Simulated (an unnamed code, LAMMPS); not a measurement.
**Hybrid functionals on glassy 57SiO2-27Al2O3-16BaO (mol %) (149 atoms)**

Wanted: a ladder of functionals for glassy 57SiO2-27Al2O3-16BaO (mol %) (149 atoms) at one geometry.

Calculated with the unnamed code; Kohn-Sham DFT, PBE, PAW (set soft_2), plane waves.

## 1. The structure

The cell holds 149 atoms: 25 Si, 24 Al, 7 Ba and 93 O. Cell: a = 12.007 Å, b = 12.007 Å, c = 12.007 Å, α = 90.0°, β = 90.0°, γ = 90.0°. 149 atoms (25 Si, 24 Al, 7 Ba, 93 O) placed at random at 3.64 g/cm³, melted at 4000 K for 10 ps at fixed volume with the Morse and Coulomb pair potential with partial charges (Pedone, Malavasi, Menziani, Cormack and Segre, J. Phys. Chem. B 110, 11780 (2006)). Quenched from 4000 K to 300 K at 25 K/ps and fixed volume, held 5 ps.

Before any run, some limits are plain. The quench rate of 25 K/ps is orders of magnitude faster than experiment, which tends to freeze in extra defects. The starting topology of bonds comes from the classical model, and needn't be the one that DFT or experiment would give. Sampling is at Γ alone, for a cell whose shortest periodic width is 12 Å. No spin–orbit coupling is included, so levels derived from the heavy atoms are approximate.

## 2. The classical run that made the cell

A classical potential makes the cell, at a small fraction of what the same run would cost in DFT.

This step: classical MD, Morse and Coulomb pair potential with partial charges (Pedone, Malavasi, Menziani, Cormack and Segre, J. Phys. Chem. B 110, 11780 (2006)) (LAMMPS 22 Jul 2025 - Update 4).

Contents of in.lmp:

```
# melt-quench of Si25Al24Ba7O93
units metal
atom_style charge
boundary p p p
region box block 0 12.0072 0 12.0072 0 12.0072
create_box 4 box
mass 1 28.0850   # Si
mass 2 26.9815   # Al
mass 3 137.3270   # Ba
mass 4 15.9990   # O
create_atoms 1 random 25 254758 NULL overlap 1.5 maxtry 2000
create_atoms 2 random 24 254765 NULL overlap 1.5 maxtry 2000
create_atoms 3 random 7 254772 NULL overlap 1.5 maxtry 2000
create_atoms 4 random 93 254779 NULL overlap 1.5 maxtry 2000
pair_style hybrid/overlay pedone 5.5 coul/long 8.0
pair_coeff * * coul/long
pair_coeff 1 4 pedone 0.340554 2.006700 2.100000 1   # Si-O
pair_coeff 2 4 pedone 0.361581 1.900442 2.164818 0.9   # Al-O
pair_coeff 3 4 pedone 0.065011 1.547596 3.393410 5   # Ba-O
pair_coeff 4 4 pedone 0.042395 1.379316 3.618701 22   # O-O
set type 1 charge 2.4
set type 2 charge 1.8
set type 3 charge 1.2
set type 4 charge -1.2
kspace_style pppm 1.0e-4
neigh_modify delay 0 every 1 check yes
thermo_style custom step time temp pe press density
thermo_modify norm yes
timestep 0.002
thermo 100
min_style cg
minimize 1e-4 1e-4 200 2000
reset_timestep 0
velocity all create 4000 254759 mom yes dist gaussian
# [... 11 lines left out ...]
fix md all nvt temp 4000 300 0.2
run 74000 post no
unfix md
thermo 1250
fix md all nvt temp 300 300 0.2
run 2500 post no
unfix md
write_dump all custom glass.dump id type xs ys zs modify sort id
```

Launch:

```console
lmp -in in.lmp -log none -nocite
```

Numbers of over 12 decimals in the logs are rounded to 6 here.

What it wrote:

```text
LAMMPS (22 Jul 2025 - Update 4)
Created orthogonal box = (0 0 0) to (12.0072 12.0072 12.0072)
Created 25 atoms
Created 24 atoms
Created 7 atoms
Created 93 atoms
PPPM initialization ...
  G vector (1/distance) = 0.39376572
  grid = 15 15 15
  estimated relative force accuracy = 3.521981e-05
   Step          Time           Temp          PotEng         Press         Density
         0   0              0              1.8281007      1154051.5      3.6440058
        97   0.194          0             -14.831966      63278.955      3.6440058
Minimization stats:
  Stopping criterion = energy tolerance
  Energy initial, next-to-last, final =
       1.8281007309202   -14.830632126953  -14.8319663807948
  Force two-norm initial, final = 469.69972 2.5789985
  Iterations, force evaluations = 97 108
   Step          Time           Temp          PotEng         Press         Density
[... 7 lines left out ...]
      2499   4.998          4162.0256     -14.438606      88299.789      3.6440058
      3332   6.664          4515.0099     -14.40867       117716.01      3.6440058
      4165   8.33           3581.3691     -14.423882      111965.07      3.6440058
      4998   9.996          3667.9183     -14.352394      132476.74      3.6440058
      5831   11.662         4444.2103     -14.435911      106012.47      3.6440058
[... 1 line left out ...]
   Step          Time           Temp          PotEng         Press         Density
[... 11 lines left out ...]
     80000   160            338.50366     -15.016916      12128.642      3.6440058
   Step          Time           Temp          PotEng         Press         Density
     80000   160            338.50366     -15.016916      12128.642      3.6440058
     81250   162.5          307.02818     -15.018262     -3267.4272      3.6440058
     82500   165            302.52281     -15.020411      8637.3753      3.6440058
```

## 3. Plane-wave single point

The first run fixes the reference, at a cutoff of 420 eV.

Contents of input.yaml:

```yaml
crystal:
  lattice:
    - [12.0072, 0.0, 0.0]
    - [0.0, 12.0072, 0.0]
    - [0.0, 0.0, 12.0072]
  atoms:
    - { symbol: Si, position: [0.04882, 0.80666, 0.22624] }
    - { symbol: Si, position: [0.26195, 0.82256, 0.97553] }
    - { symbol: Si, position: [0.18472, 0.24004, 0.98944] }
    - { symbol: Si, position: [0.00648, 0.24399, 0.59896] }
    - { symbol: Si, position: [0.44299, 0.63779, 0.47737] }
    - { symbol: Si, position: [0.7457, 0.20818, 0.56818] }
    - { symbol: Si, position: [0.52083, 0.53539, 0.70311] }
    - { symbol: Si, position: [0.63372, 0.19282, 0.08613] }
    - { symbol: Si, position: [0.18587, 0.48154, 0.04716] }
    - { symbol: Si, position: [0.31019, 0.34351, 0.50274] }
    - { symbol: Si, position: [0.07826, 0.83196, 0.64194] }
    - { symbol: Si, position: [0.7008, 0.80686, 0.0263] }
    - { symbol: Si, position: [0.37141, 0.96176, 0.28953] }
    - { symbol: Si, position: [0.12197, 0.06804, 0.7469] }
    - { symbol: Si, position: [0.77353, 0.17199, 0.84957] }
    - { symbol: Si, position: [0.10763, 0.25531, 0.34839] }
    - { symbol: Si, position: [0.01768, 0.76367, 0.96897] }
    - { symbol: Si, position: [0.17845, 0.01882, 0.12328] }
    - { symbol: Si, position: [0.72612, 0.29812, 0.31431] }
    - { symbol: Si, position: [0.68166, 0.86853, 0.77832] }
    - { symbol: Si, position: [0.6156, 0.95695, 0.208] }
    - { symbol: Si, position: [0.53872, 0.02064, 0.63068] }
    - { symbol: Si, position: [0.69937, 0.46757, 0.93509] }
    - { symbol: Si, position: [0.94962, 0.55792, 0.50695] }
    - { symbol: Si, position: [0.93878, 0.00393, 0.92371] }
    - { symbol: Al, position: [0.72062, 0.6909, 0.66232] }
    - { symbol: Al, position: [0.16132, 0.45759, 0.67855] }
    - { symbol: Al, position: [0.70723, 0.55933, 0.44495] }
    - { symbol: Al, position: [0.42406, 0.28425, 0.9448] }
    - { symbol: Al, position: [0.98087, 0.35772, 0.80736] }
    - { symbol: Al, position: [0.54746, 0.49641, 0.12773] }
    - { symbol: Al, position: [0.33703, 0.49458, 0.83723] }
    [... 111 atom lines left out ...]
    - { symbol: O, position: [0.60054, 0.06814, 0.11655] }
    - { symbol: O, position: [0.54227, 0.2555, 0.34651] }
    - { symbol: O, position: [0.0491, 0.26571, 0.47206] }
    - { symbol: O, position: [0.87448, 0.25878, 0.59784] }
    - { symbol: O, position: [0.13209, 0.74784, 0.3119] }
    - { symbol: O, position: [0.46012, 0.22637, 0.80206] }
kpoints:
  mp_grid: { grid: [1, 1, 1] }
hamiltonian:
  xc: pbe
scf:
  occupations: { method: fixed }
output:
  forces: true
  stress: true
  populations: true
  dos:
    method: { smearing: { sigma: 0.08 } }
    de: 0.1
    projected: { site_lists: { Al: [Al], Ba: [Ba], O: [O], Si: [Si] } }
  eigenvalues: true
  write_density: true
  write_potential: true
  volumetric_format: npy
```

Launch:

```console
dft run input.yaml --threads 4 --pin off --max-ram 8192MiB --backend cpu --events-out ev --progress --plain --runs-dir out
```

What it wrote:

```text
Engine: dft, aarch64-unknown-linux-gnu
Pseudopotentials: kind: paw
Pseudopotential: Si, paw, valence charge 4, recommended cutoff 420 eV (normal), Si.paw
Pseudopotential: Al, paw, valence charge 3, recommended cutoff 420 eV (normal), Al.paw
Pseudopotential: Ba, paw, valence charge 10, recommended cutoff 420 eV (normal), Ba.paw
Pseudopotential: O, paw, valence charge 6, recommended cutoff 420 eV (normal), O.paw
[... 5 lines on functional and potentials left out ...]
Crystal: 149 atoms, lattice volume = 1731.112 Å³
Basis set: ecut = 420 eV, 33833 PW (Γ), exchange–correlation on 162×162×162 points (8 copies of the dense FFT grid, shifted against one another)
Bands: 549, of which v1, the nominal top of the filled ones, is band 400 counted from 1 (399 counted from 0)
Symmetry: 1 space group operations
Space group: P1 (ITA 1), of the structure as read, at distance tolerance 1.2e-4 Å
k-points: 1
[... 9 lines on functional and potentials left out ...]
Initial density: superposition of atomic densities (neutral atoms: chi_scale 0, normalization atom), corrected by the library's trained network
Initial wavefunctions: pseudopotential atomic-orbital guess
Functional: x = pbe(κ = 0.804, μ = 0.219515), c = pbe(β = 0.066725)
SCF iter   1: F=—  HF=-123383.768035 eV  |F-HF|=—  |Δ(HF+E_count)|=         —  Δρ=2.50e-3  dr2=1.04e-1  ethr=1.77e-3  ⟨swp⟩=5.0  Hψ=1989  notcnv=0  defer=147
preconditioner: auto → Resta (q_TF=auto, 2.399 Å⁻¹)  ε∞=3.6  [insulator: Δε(μ)=3.601 eV  Ē_g=15.567 eV  n_scr=436 (ndim 8)  ℏωp=25.0 eV  f_vac=0.031  ε∞_Penn≈3.6]
SCF iter   2: F=—  HF=-123383.767855 eV  |F-HF|=—  |Δ(HF+E_count)|=   1.81e-4  Δρ=1.39e-3  dr2=2.58e-2  ethr=1.30e-5  ⟨swp⟩=2.0  Hψ=939  notcnv=0  defer=147
SCF iter   3: F=—  HF=-123383.771856 eV  |F-HF|=—  |Δ(HF+E_count)|=   4.00e-3  Δρ=5.96e-4  dr2=6.75e-3  ethr=3.22e-6  ⟨swp⟩=2.0  Hψ=711  notcnv=0  defer=147
SCF iter   4: F=—  HF=-123383.773293 eV  |F-HF|=—  |Δ(HF+E_count)|=   1.44e-3  Δρ=1.62e-4  dr2=4.99e-4  ethr=8.44e-7  ⟨swp⟩=2.0  Hψ=718  notcnv=0  defer=147
SCF iter   5: F=—  HF=-123383.773345 eV  |F-HF|=—  |Δ(HF+E_count)|=   5.20e-5  Δρ=9.57e-5  dr2=1.37e-4  ethr=6.24e-8  ⟨swp⟩=2.0  Hψ=747  notcnv=0  defer=147
SCF iter   6: F=—  HF=-123383.773350 eV  |F-HF|=—  |Δ(HF+E_count)|=   5.02e-6  Δρ=3.49e-5  dr2=1.80e-5  ethr=1.71e-8  ⟨swp⟩=3.0  Hψ=748  notcnv=0  defer=145
SCF iter   7: F=—  HF=-123383.777790 eV  |F-HF|=—  |Δ(HF+E_count)|=   4.44e-3  Δρ=1.35e-5  dr2=2.30e-6  ethr=2.25e-9  ⟨swp⟩=3.0  Hψ=950  notcnv=0  defer=145
SCF iter   8: F=—  HF=-123383.777791 eV  |F-HF|=—  |Δ(HF+E_count)|=   7.28e-7  Δρ=5.50e-6  dr2=4.21e-7  ethr=2.88e-10  ⟨swp⟩=2.0  Hψ=797  notcnv=0  defer=145
SCF iter   9: F=-123383.777791 eV  HF=-123383.777791 eV  |F-HF|=1.13e-8  |Δ(HF+E_count)|=   2.32e-7  Δρ=1.93e-6  dr2=5.61e-8  ethr=1.25e-11  ⟨swp⟩=24.0  Hψ=5858  notcnv=0
SCF 1 converged in 9 iterations: F = -123383.777791 eV  dr2 = 5.61e-8
  greatest PAW one-centre occupation: 0.955 electrons in one spin orbital (limit 2), on the Ba atom at site 52 (counted from 0), in its partial waves of l = 0
SCF converged after 9 iterations
Free energy (F): -123383.777791 eV
Harris-Foulkes:  -123383.777791 eV  (|F-HF|=1.13e-8)
Internal energy: -123383.777791 eV  (E = F + TS)
E sigma→0 (E₀):  -123383.777791 eV
Fermi energy:    6.545363 eV
--- Per-component energies (eV) ---
  E_band       = -1301.803596
  E_kinetic    = 19609.735080
  E_local      = -41897.039784  (includes V_loc(G=0)·N_el)
  E_nonlocal   = 5719.410929
  E_hartree    = 15417.018584
  E_xc         = -10501.337104
  E_vxc        = -11741.827119  (∫ρ·V_xc dr)
  E_paw        = -75409.914696  (= ΣΔE_a)
  E_vpaw       = -3826.342890  (= ΣTr[D̂ρ^β])
  E_aug_tail   = 0.237030  (compensation charges beyond the density's cutoff)
  E_ewald      = -36321.887830
  E_smearing   = -0.000000  (= −TS)
  E_closure    = 0.000000  (closes the sum)
  Σ components = -123383.777791   (vs F -123383.777791, Δ=0.00e0)
--- Forces (eV/Å), atoms counted from 1 ---
  atom   1  Si     2.60234388     1.04542298    -1.83918518
  atom   2  Si    -2.00479787     1.19788117     3.75949318
  atom   3  Si    -1.35620431    -0.81178244     0.93320896
  atom   4  Si    -0.84888404    -2.87267114    -3.05209031
  atom   5  Si     0.40718951    -0.51378275    -0.80583475
  atom   6  Si     1.25263505    -1.57778022     1.85505380
  atom   7  Si     1.27614030    -2.22189773     2.58284882
  atom   8  Si     0.56508774    -0.01682489    -0.50050298
  atom   9  Si    -1.71322462    -0.50185481    -0.80192161
  atom  10  Si    -0.53477280    -2.80261970    -1.23495082
  atom  11  Si     1.23733327     1.36529100     1.53248552
  atom  12  Si    -1.11224175    -1.04707654     2.06873405
  atom  13  Si     3.98234669     1.44659335    -1.04201109
  atom  14  Si    -2.23303126    -1.14453444    -0.53762355
[...]
atom 148  O      0.83119697    -1.27340776     0.43616044
  atom 149  O     -0.33249852    -0.72812885     0.76505469
  max |Σ_I F_I| component: 6.61e-5 eV/Å
--- Stress (GPa, compression-positive) ---
        8.848578       0.844317      -1.501538
        0.844319       9.448183       1.257061
       -1.501538       1.257059      10.010618
  P = ⅓ Tr σ = 9.4358 GPa (94.358 kbar)
--- Band table (eV) ---
  k-point 0: bands = ["-20.5254", "-20.1789", "-19.7096", "-19.5704", [... 533 levels ...], "15.8676", "15.8857", "15.8989", "15.9006", "15.9386", "15.9602", "15.9730", "15.9919", "16.0029", "16.0191", "16.0378", "16.0519"]
--- Löwdin populations: 149 sites ---
  site symbol       q [e]
     0     Si      2.2521
     1     Si      2.3210
     2     Si      2.3005
[...]
148      O      6.8771
  spilling = 0.011791 (of n_electrons = 800.000000)
```

Run time: 58 s. Hardware: 4 threads of Arm Neoverse V1, shared host; peak memory 2.7 GiB; 3.6 min of CPU time.

Numbers from this run:

```yaml
free_energy: -123383.7778 eV
free_energy_per_atom: -828.0790 eV/atom
scf_cycles: 9
pressure: 9.436 GPa
r_m_s_force_component: 1.326 eV/Å
longest_force: 4.989 eV/Å
fermi_energy: 6.545 eV
spacing_of_highest_filled_and_lowest_empty_level: 3.488 eV
spilling_of_the_projection: 0.01179
```

The r.m.s. force component of 1.3 eV/Å and the pressure of 9.4 GPa set the scale for the differences below.

[end of part 1 of 3]

[Logs are printed without paths, hosts, clocks, repeated set-up lines and the standing remarks that a program may print on its own settings, such as how far it seeks lower states.]

[Hosts, paths, dates, database ids (printed as entryN), source tags and the programs' standing remarks are cut or masked in the printed files.]
